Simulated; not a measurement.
# SrO (Fm-3m): Tl_Sr, q = −1

Aim: the structure, spin and electronic states of Tl_Sr in SrO (Fm-3m) with charge −1. The model is a cell of 54 host atoms with 1 Sr taken out and 1 Tl put in.

Main program and level: unnamed code; plane-wave PAW DFT, r2SCAN; relaxation and single points of a defect supercell at fixed charge in a uniform background.

## Step 1: The structure

The cell holds 54 atoms: 26 Sr, 27 O and 1 Tl. Its edges and angles: a = 10.947 Å, b = 10.947 Å, c = 10.947 Å, α = 60.0°, β = 60.0°, γ = 60.0°. It derives from SrO (space group Fm-3m). Nearest the centre at fractional (0.500, 0.500, 0.500): Tl27 at 0.00 Å, O30 at 2.58 Å, O36 at 2.58 Å, O52 at 2.58 Å, O48 at 2.58 Å, O46 at 2.58 Å, O34 at 2.58 Å, Sr11 at 3.65 Å. The cell carries charge −1.

As a file:

```xyz
54
Lattice="0.0000 7.7404 7.7404 7.7404 0.0000 7.7404 7.7404 7.7404 0.0000" Properties=species:S:1:pos:R:3 pbc="T T T"
Sr    2.5801    2.5801    2.5801
O     0.0000    0.0000    0.0000
Sr    5.1603    5.1603    2.5801
O     2.5801    2.5801    0.0000
Sr    7.7404    7.7404    2.5801
O     5.1603    5.1603    0.0000
Sr    5.1603    2.5801    5.1603
O     2.5801    0.0000    2.5801
Sr    7.7404    5.1603    5.1603
O     5.1603    2.5801    2.5801
Sr   10.3205    7.7404    5.1603
O     7.7404    5.1603    2.5801
Sr    7.7404    2.5801    7.7404
O     5.1603    0.0000    5.1603
Sr   10.3205    5.1603    7.7404
O     7.7404    2.5801    5.1603
Sr   12.9007    7.7404    7.7404
O    10.3205    5.1603    5.1603
Sr    2.5801    5.1603    5.1603
O     0.0000    2.5801    2.5801
Sr    5.1603    7.7404    5.1603
O     2.5801    5.1603    2.5801
Sr    7.7404   10.3205    5.1603
O     5.1603    7.7404    2.5801
Sr    5.1603    5.1603    7.7404
O     2.5801    2.5801    5.1603
Tl    7.7404    7.7404    7.7404
O     5.1603    5.1603    5.1603
Sr   10.3205   10.3205    7.7404
O     7.7404    7.7404    5.1603
Sr    7.7404    5.1603   10.3205
O     5.1603    2.5801    7.7404
Sr   10.3205    7.7404   10.3205
O     7.7404    5.1603    7.7404
Sr   12.9007   10.3205   10.3205
O    10.3205    7.7404    7.7404
Sr    2.5801    7.7404    7.7404
O     0.0000    5.1603    5.1603
Sr    5.1603   10.3205    7.7404
O     2.5801    7.7404    5.1603
Sr    7.7404   12.9007    7.7404
O     5.1603   10.3205    5.1603
Sr    5.1603    7.7404   10.3205
O     2.5801    5.1603    7.7404
Sr    7.7404   10.3205   10.3205
O     5.1603    7.7404    7.7404
Sr   10.3205   12.9007   10.3205
O     7.7404   10.3205    7.7404
Sr    7.7404    7.7404   12.9007
O     5.1603    5.1603   10.3205
Sr   10.3205   10.3205   12.9007
O     7.7404    7.7404   10.3205
Sr   12.9007   12.9007   12.9007
O    10.3205   10.3205   10.3205
```

Screening for the image-charge correction: ε∞ = 3.86, ε0 = 21.43, computed on the host (DFPT, PBEsol, on the r2SCAN cell), and a cell off the functional's own equilibrium shifts the ionic part.

The cell's shortest repeat is 10.9 Å.

## Step 2: Geometry, r2SCAN

Random displacements of about 0.05 Å break the site symmetry at the start, so that the relaxation can reach a distorted minimum if there is one. Forces are taken at one point at (¼, ¼, ¼). The cell holds 1 electron more than the neutral one, with a uniform background that keeps it neutral on the whole.

File qm1.relax/input.yaml:

```yaml
crystal:
  lattice:
    - [0.0, 2.58013597, 2.58013597]
    - [2.58013597, 0.0, 2.58013597]
    - [2.58013597, 2.58013597, 0.0]
  atoms:
    - { symbol: Sr, position: [0.5, 0.5, 0.5] }
    - { symbol: O, position: [0.0, 0.0, 0.0] }
  supercell: [3, 3, 3]
  defects: [{ substitution: { at: 26, symbol: Tl } }]
total_charge: -1
basis:
  ecutwfc: 500
  xc_grid: 2
hamiltonian:
  xc: r2scan
  pseudopotentials: { kind: paw, paw: { folder: soft_1 } }
kpoints:
  mp_grid: { grid: [1, 1, 1], shift: [0.25, 0.25, 0.25] }
scf:
  occupations: { method: fixed }
  max_iter: 60
output:
  forces: true
  charged_corrections: { epsilon: 3.86, static_epsilon: 21.43 }
relax:
  f_tol: 0.02
  max_steps: 80
  random_displacement: { amplitude: 0.05, seed: 2366 }
checkpoint:
  write: "../qm1.relax.run"
  compress: false
  write_wavefunctions: true
  write_every: 100000
```

Run with:

```
$ dft run input.yaml --threads 4 --pin off --max-ram 15073MiB --backend cpu --events-out ev --progress --plain --runs-dir out
```

Numbers of over 12 decimals in the logs are rounded to 6 here.

Output:

```text
[... repeated set-up lines and file paths are left out, and long positions are rounded to six places ...]
Engine: dft, aarch64-unknown-linux-gnu
Pseudopotentials: kind: paw
Pseudopotential: Sr, paw, valence charge 10, recommended cutoff 500 eV (meta_gga), soft_1/Sr.paw
Pseudopotential: O, paw, valence charge 6, recommended cutoff 500 eV (meta_gga), soft_1/O.paw
Pseudopotential: Tl, paw, valence charge 13, recommended cutoff 500 eV (meta_gga), soft_1/Tl.paw
Functional definition: r2SCAN
  parameter k0 = 0.174
  parameter k1 = 0.065
  parameter a1 = 4.9479
  exchange = r2scan_x(k0 = k0, k1 = k1, a1 = a1)
  correlation = r2scan_c
Crystal: 54 atoms, lattice volume = 927.516 Å³
Basis set: ecut = 500 eV, 23505 PW (Γ), exchange–correlation on 160×160×160 points (8 copies of the dense FFT grid, shifted against one another)
Bands: 272, of which v1, the nominal top of the filled ones, is band 218 counted from 1 (217 counted from 0)
Symmetry: 1 space group operations
k-points: 1
Non-local potential: Sr, projectors of the file, l = 0: 3, l = 1: 2, l = 2: 2
Non-local potential: O, projectors of the file, l = 0: 2, l = 1: 2, l = 2: 1
Non-local potential: Tl, projectors of the file, l = 0: 2, l = 1: 2, l = 2: 2, l = 3: 1
PAW form: soft (Blöchl's): semilocal exchange-correlation on the pseudo side does not see the compensation charge
PAW frozen core: Sr, regenerated for the run's functional (the file was generated under x = pbe(κ = 0.804, μ = 0.219515), c = pbe(β = 0.066725))
PAW frozen core: O, regenerated for the run's functional (the file was generated under x = pbe(κ = 0.804, μ = 0.219515), c = pbe(β = 0.066725))
PAW frozen core: Tl, regenerated for the run's functional (the file was generated under x = pbe(κ = 0.804, μ = 0.219515), c = pbe(β = 0.066725))
PAW one-centre angular grid: Sr, 302 points (default); XC on 160 Gauss nodes
PAW one-centre angular grid: O, 302 points (default); XC on 160 Gauss nodes
PAW one-centre angular grid: Tl, 590 points (default); XC on 160 Gauss nodes
Initial density: superposition of atomic densities (chi_scale 0.1, normalization cell, long waves kept (reshape's long-wave potential 0.10 eV rms))
Initial wavefunctions: pseudopotential atomic-orbital guess
Functional: x = r2scan, c = r2scan; τ floored in thin density (d = 2e-4 eV/Å³)
SCF iter   1: F=—  HF=-119321.661046 eV  |F-HF|=—  |Δ(HF+E_count)|=         —  Δρ=7.71e-2  dr2=4.40e1  dr2_τ=1.83e0  ethr=3.10e-3  ⟨swp⟩=19.0  Hψ=1896  notcnv=0  defer=50
preconditioner: auto → Resta (q_TF=auto, 2.406 Å⁻¹)  ε∞=3.3  [insulator: Δε(μ)=0.563 eV  Ē_g=15.886 eV  n_scr=228 (ndim 8)  ℏωp=23.9 eV  f_vac=0.000  ε∞_Penn≈3.3]
SCF iter   2: F=—  HF=-119320.190414 eV  |F-HF|=—  |Δ(HF+E_count)|=    1.47e0  Δρ=3.06e-2  dr2=1.08e1  dr2_τ=1.54e0  ethr=3.10e-3  ⟨swp⟩=5.0  Hψ=537  notcnv=0  defer=51
SCF iter   3: F=—  HF=-119319.762455 eV  |F-HF|=—  |Δ(HF+E_count)|=   4.28e-1  Δρ=1.56e-2  dr2=2.56e0  dr2_τ=1.08e-1  ethr=2.48e-3  ⟨swp⟩=2.0  Hψ=394  notcnv=0  defer=51
SCF iter   4: F=—  HF=-119320.634945 eV  |F-HF|=—  |Δ(HF+E_count)|=   8.72e-1  Δρ=4.82e-3  dr2=1.59e-1  dr2_τ=2.47e-2  ethr=5.88e-4  ⟨swp⟩=3.0  Hψ=512  notcnv=0  defer=51
SCF iter   5: F=—  HF=-119320.648273 eV  |F-HF|=—  |Δ(HF+E_count)|=   1.33e-2  Δρ=2.93e-3  dr2=7.01e-2  dr2_τ=7.83e-3  ethr=3.64e-5  ⟨swp⟩=6.0  Hψ=423  notcnv=0  defer=52
SCF iter   6: F=—  HF=-119320.638136 eV  |F-HF|=—  |Δ(HF+E_count)|=   1.01e-2  Δρ=5.55e-4  dr2=1.51e-3  dr2_τ=2.77e-4  ethr=1.61e-5  ⟨swp⟩=3.0  Hψ=464  notcnv=0  defer=52
SCF iter   7: F=—  HF=-119320.641082 eV  |F-HF|=—  |Δ(HF+E_count)|=   2.95e-3  Δρ=1.69e-4  dr2=1.98e-4  dr2_τ=2.70e-5  ethr=3.45e-7  ⟨swp⟩=4.0  Hψ=409  notcnv=0  defer=52
SCF iter   8: F=—  HF=-119320.641077 eV  |F-HF|=—  |Δ(HF+E_count)|=   4.60e-6  Δρ=7.28e-5  dr2=3.84e-5  dr2_τ=5.54e-6  ethr=4.54e-8  ⟨swp⟩=2.0  Hψ=415  notcnv=0  defer=52
SCF iter   9: F=-119320.641077 eV  HF=-119320.641077 eV  |F-HF|=1.49e-7  |Δ(HF+E_count)|=   6.85e-7  Δρ=1.37e-5  dr2=1.27e-6  dr2_τ=1.59e-7  ethr=2.29e-9  ⟨swp⟩=7.0  Hψ=920  notcnv=0
SCF 1 converged in 9 iterations: F = -119320.641077 eV  dr2 = 1.27e-6
  greatest PAW one-centre occupation: 0.989 electrons in one spin orbital (limit 2), on the Sr atom at site 42 (counted from 0), in its partial waves of l = 0
relax step   1: F+E_penalty+E_count = -119320.64107679 eV  Δ(F+E_penalty+E_count) = +0.000e0 eV  max|allowed force component| = 2.117e0 eV/Å  Δτ_max = 0.0000 Å  (9 SCF iters, dr2 threshold 1.00e-5 eV, accepted)
[... the SCF cycles and remarks between the steps are left out from here to the last step ...]
relax step   2: F+E_penalty+E_count = -119322.06665568 eV  Δ(F+E_penalty+E_count) = -1.426e0 eV  max|allowed force component| = 5.404e-1 eV/Å  Δτ_max = 0.1960 Å  (7 SCF iters, dr2 threshold 1.00e-4 eV, accepted)
relax step   3: F+E_penalty+E_count = -119322.30037681 eV  Δ(F+E_penalty+E_count) = -2.337e-1 eV  max|allowed force component| = 6.573e-2 eV/Å  Δτ_max = 0.0584 Å  (6 SCF iters, dr2 threshold 1.83e-5 eV, accepted)
SCF iter   1: F=—  HF=-119322.298077 eV  |F-HF|=—  |Δ(HF+E_count)|=         —  Δρ=5.19e-4  dr2=1.84e-3  dr2_τ=2.84e-2  ethr=5.59e-6  ⟨swp⟩=6.0  Hψ=679  notcnv=0  defer=51
SCF iter   2: F=—  HF=-119322.301138 eV  |F-HF|=—  |Δ(HF+E_count)|=   3.06e-3  Δρ=2.19e-4  dr2=3.65e-4  dr2_τ=4.08e-5  ethr=4.21e-7  ⟨swp⟩=2.0  Hψ=504  notcnv=0  defer=51
SCF iter   3: F=—  HF=-119322.301122 eV  |F-HF|=—  |Δ(HF+E_count)|=   1.68e-5  Δρ=1.03e-4  dr2=8.30e-5  dr2_τ=1.23e-5  ethr=8.37e-8  ⟨swp⟩=2.0  Hψ=416  notcnv=0  defer=51
SCF iter   4: F=—  HF=-119322.302823 eV  |F-HF|=—  |Δ(HF+E_count)|=   1.70e-3  Δρ=2.79e-5  dr2=6.12e-6  dr2_τ=7.44e-7  ethr=1.90e-8  ⟨swp⟩=2.0  Hψ=416  notcnv=0  defer=51
SCF iter   5: F=—  HF=-119322.302826 eV  |F-HF|=—  |Δ(HF+E_count)|=   2.69e-6  Δρ=9.07e-6  dr2=6.35e-7  dr2_τ=8.49e-8  ethr=1.40e-9  ⟨swp⟩=2.0  Hψ=392  notcnv=0  defer=51
SCF iter   6: F=—  HF=-119322.302826 eV  |F-HF|=—  |Δ(HF+E_count)|=   2.14e-7  Δρ=4.61e-6  dr2=1.48e-7  dr2_τ=1.94e-8  ethr=2.29e-11  ⟨swp⟩=5.0  Hψ=1012  notcnv=0
SCF iter   7: F=-119322.302826 eV  HF=-119322.302826 eV  |F-HF|=7.07e-9  |Δ(HF+E_count)|=   3.58e-9  Δρ=1.94e-6  dr2=2.47e-8  dr2_τ=3.19e-9  ethr=2.29e-11  ⟨swp⟩=5.0  Hψ=845  notcnv=0
SCF 4 converged in 7 iterations: F = -119322.302826 eV  dr2 = 2.47e-8
relax step   4: F+E_penalty+E_count = -119322.30282574 eV  Δ(F+E_penalty+E_count) = -2.449e-3 eV  max|allowed force component| = 4.835e-3 eV/Å  Δτ_max = 0.0109 Å  (7 SCF iters, accepted)
NSCF: frozen V_eff on 1 k-points
the band table was solved once a step of the walk had ended and its energy, with any forces and stress, was formed, with the checks that follow a solve (1408 applications of the Hamiltonian). They found nothing against the state; [...]
iter 1 solved again at ethr=5.71e-12 eV; its pass at ethr=3.10e-3 eV (dr2=2.49e-8 eV) is discarded
SCF iter   1: F=—  HF=-119322.302826 eV  |F-HF|=—  |Δ(HF+E_count)|=         —  Δρ=1.94e-6  dr2=2.46e-8  dr2_τ=3.19e-9  ethr=5.71e-12  ⟨swp⟩=3.0  Hψ=987  notcnv=0
SCF iter   2: F=-119322.302826 eV  HF=-119322.302826 eV  |F-HF|=7.71e-10  |Δ(HF+E_count)|=   1.24e-9  Δρ=8.86e-7  dr2=5.15e-9  dr2_τ=9.91e-10  ethr=5.65e-12  ⟨swp⟩=4.0  Hψ=756  notcnv=0
SCF 5 converged in 2 iterations: F = -119322.302826 eV  dr2 = 5.15e-9
NSCF: frozen V_eff on 1 k-points
the band table was solved once a step of the walk had ended and its energy, with any forces and stress, was formed, with the checks that follow a solve (956 applications of the Hamiltonian). They found nothing against the state; [...]
SCF converged after 2 iterations
Free energy (F): -119322.302826 eV
Harris-Foulkes:  -119322.302826 eV  (|F-HF|=7.71e-10)
Internal energy: -119322.302826 eV  (E = F + TS)
E sigma→0 (E₀):  -119322.302826 eV
Fermi energy:    8.710452 eV
--- Per-component energies (eV) ---
  E_band       = -1832.412467
  E_kinetic    = 10998.743229
  E_local      = -24156.869742  (includes V_loc(G=0)·N_el)
  E_nonlocal   = 7763.433037
  E_hartree    = 6569.515182
  E_xc         = -6447.985601
  E_vxc        = -7425.808457  (∫ρ·V_xc dr)
  E_paw        = -85159.129874  (= ΣΔE_a)
  E_vpaw       = -2579.132086  (= ΣTr[D̂ρ^β])
  E_aug_tail   = 0.007295  (compensation charges beyond the density's cutoff)
  E_vtau       = 428.185722  (kinetic-family band-sum trace: ∫τ·v_τ [+ j·A + Jᵃ·Aᵃ] dr)
  E_ewald      = -28886.396554
  E_core_change = -3.619798  (= ΣΔE_core)
  E_smearing   = -0.000000  (= −TS)
  E_closure    = 0.000000  (closes the sum)
  E_deformation_potential = -18.493413  (in the stress; not in F)
  Σ components = -119322.302826   (vs F -119322.302826, Δ=0.00e0)
--- Forces (eV/Å), atoms counted from 1 ---
  atom   1  Sr    -0.00262147    -0.00274964    -0.00267165
  atom   2  O      0.00009249     0.00022798    -0.00021567
  [... 6 atoms left out ...]
  atom   9  Sr     0.00126488     0.00274834     0.00238104
  [... 1 atom left out ...]
  atom  11  Sr    -0.00193311    -0.00022885     0.00077030
  [... 3 atoms left out ...]
  atom  15  Sr    -0.00182661     0.00084679     0.00038737
  [... 11 atoms left out ...]
  atom  27  Tl     0.00036635    -0.00049603    -0.00044373
  [... 2 atoms left out ...]
  atom  30  O     -0.00127716    -0.00051084     0.00199755
  [... 3 atoms left out ...]
  atom  34  O     -0.00081925     0.00211782    -0.00133854
  [... 1 atom left out ...]
  atom  36  O     -0.00207576     0.00122022     0.00100246
  [... 9 atoms left out ...]
  atom  46  O      0.00200087    -0.00072166    -0.00086042
  [... 1 atom left out ...]
  atom  48  O      0.00088045    -0.00275862     0.00085962
  [... 3 atoms left out ...]
  atom  52  O      0.00099285     0.00120252    -0.00240749
  [... 2 atoms left out ...]
  max |Σ_I F_I| component: 5.76e-3 eV/Å
--- Charged-cell corrections in eV (Makov–Payne, q = -1.000 e, ε = 21.430) ---
  F (periodic)     = -119322.302826  (uncorrected; the corrections below are reported, never added to it)
  E_corr1          = +0.099502  (monopole, q²α_M/2εL)
  F Makov-Payne    = -119322.203324  (F + E_corr1; no measured alignment; for a localised charge, not one spread in a band: unchecked)
  no potential alignment in this run, which stands beside a crystal: run the host's input off dft write-host-input, and read the two finished runs by dft place-levels (neither reads a slab, a wire or a sheet, whose cell leaves a vacuum)
--- Band table (eV) ---
  k-point 0: bands = ["-25.8800", "-25.8425", "-25.8094", "-25.8094", [... 264 left out ...] "15.5688", "15.6159", "15.6160", "15.7452"]
--- Relaxed structure (4 steps of the walk, 4 accepted, 0 SCFs on fresh bases) ---
  F+E_penalty+E_count = -119322.30282574 eV   max|allowed force component| = 4.835e-3 eV/Å
  atoms:
    - { symbol: Sr, position: [0.166684, 0.166263, 0.166547] }
    - { symbol: O, position: [0.000245, -0.000158, 0.000114] }
    [... 6 atoms left out ...]
    - { symbol: Sr, position: [0.169522, 0.499868, 0.500136] }
    [... 1 atom left out ...]
    - { symbol: Sr, position: [0.169446, 0.499846, 0.830923] }
    [... 3 atoms left out ...]
    - { symbol: Sr, position: [0.169439, 0.830642, 0.500122] }
    [... 11 atoms left out ...]
    - { symbol: Tl, position: [0.500279, 0.499828, 0.500099] }
    [... 2 atoms left out ...]
    - { symbol: O, position: [0.321652, 0.321260, 0.678881] }
    [... 3 atoms left out ...]
    - { symbol: O, position: [0.321682, 0.678607, 0.321508] }
    [... 1 atom left out ...]
    - { symbol: O, position: [0.321473, 0.678442, 0.678704] }
    [... 9 atoms left out ...]
    - { symbol: O, position: [0.679018, 0.321246, 0.321527] }
    [... 1 atom left out ...]
    - { symbol: O, position: [0.678870, 0.321055, 0.678719] }
    [... 3 atoms left out ...]
    - { symbol: O, position: [0.678849, 0.678443, 0.321333] }
    [... 2 atoms left out ...]
```

The job ended after 87 s (4 threads of Arm Neoverse V2, shared host; peak memory 2.3 GiB).

Relaxation path:

```
step  energy less that of the first step (eV)  largest force component (eV/Å)
   1                                   0.0000                          2.1175
   2                                  -1.4256                          0.5404
   3                                  -1.6593                          0.0657
   4                                  -1.6617                          0.0048
```

The atoms that moved most (Å, from the sites as typed, ahead of the random displacement, the mean shift of all atoms taken out):

```
atom      dx      dy      dz  length
 O48  -0.001   0.185  -0.001   0.185
 O52  -0.001  -0.001   0.185   0.185
 O36   0.185  -0.001  -0.001   0.185
 O34   0.001  -0.185   0.002   0.185
 O46  -0.185   0.001   0.001   0.185
 O30   0.001   0.001  -0.185   0.185
Sr29  -0.020  -0.020   0.000   0.029
 Sr9   0.000   0.020   0.020   0.029
```

The largest force component ends at 0.0048 eV/Å, within the tolerance of 0.02 eV/Å. The energy fell by 1.66 eV, counted from the randomly displaced start.

Neighbours of Tl27 at the end:

```
atom  distance (Å)
 O46         2.765
 O52         2.765
 O34         2.765
 O30         2.765
 O48         2.765
 O36         2.765
Sr29         3.620
Sr45         3.620
Sr25         3.620
Sr21         3.620
Sr33         3.620
 Sr9         3.620
Sr43         3.621
Sr39         3.621
Sr23         3.621
Sr31         3.621
```

(Continued in part 2 of 2.)

[Logs are printed without paths, hosts, clocks, repeated set-up lines and the standing remarks that a program may print on its own settings, such as how far it seeks lower states.]

[Hosts, paths, dates, database ids (printed as entryN), source tags and the programs' standing remarks are cut or masked in the printed files.]

[A defect's name tells the site on which it was built; relaxed atoms can leave that site.]

[For some hosts the program warned that the k-mesh of the response run may be too coarse for force constants and the static dielectric constant; such warnings are not shown here.]
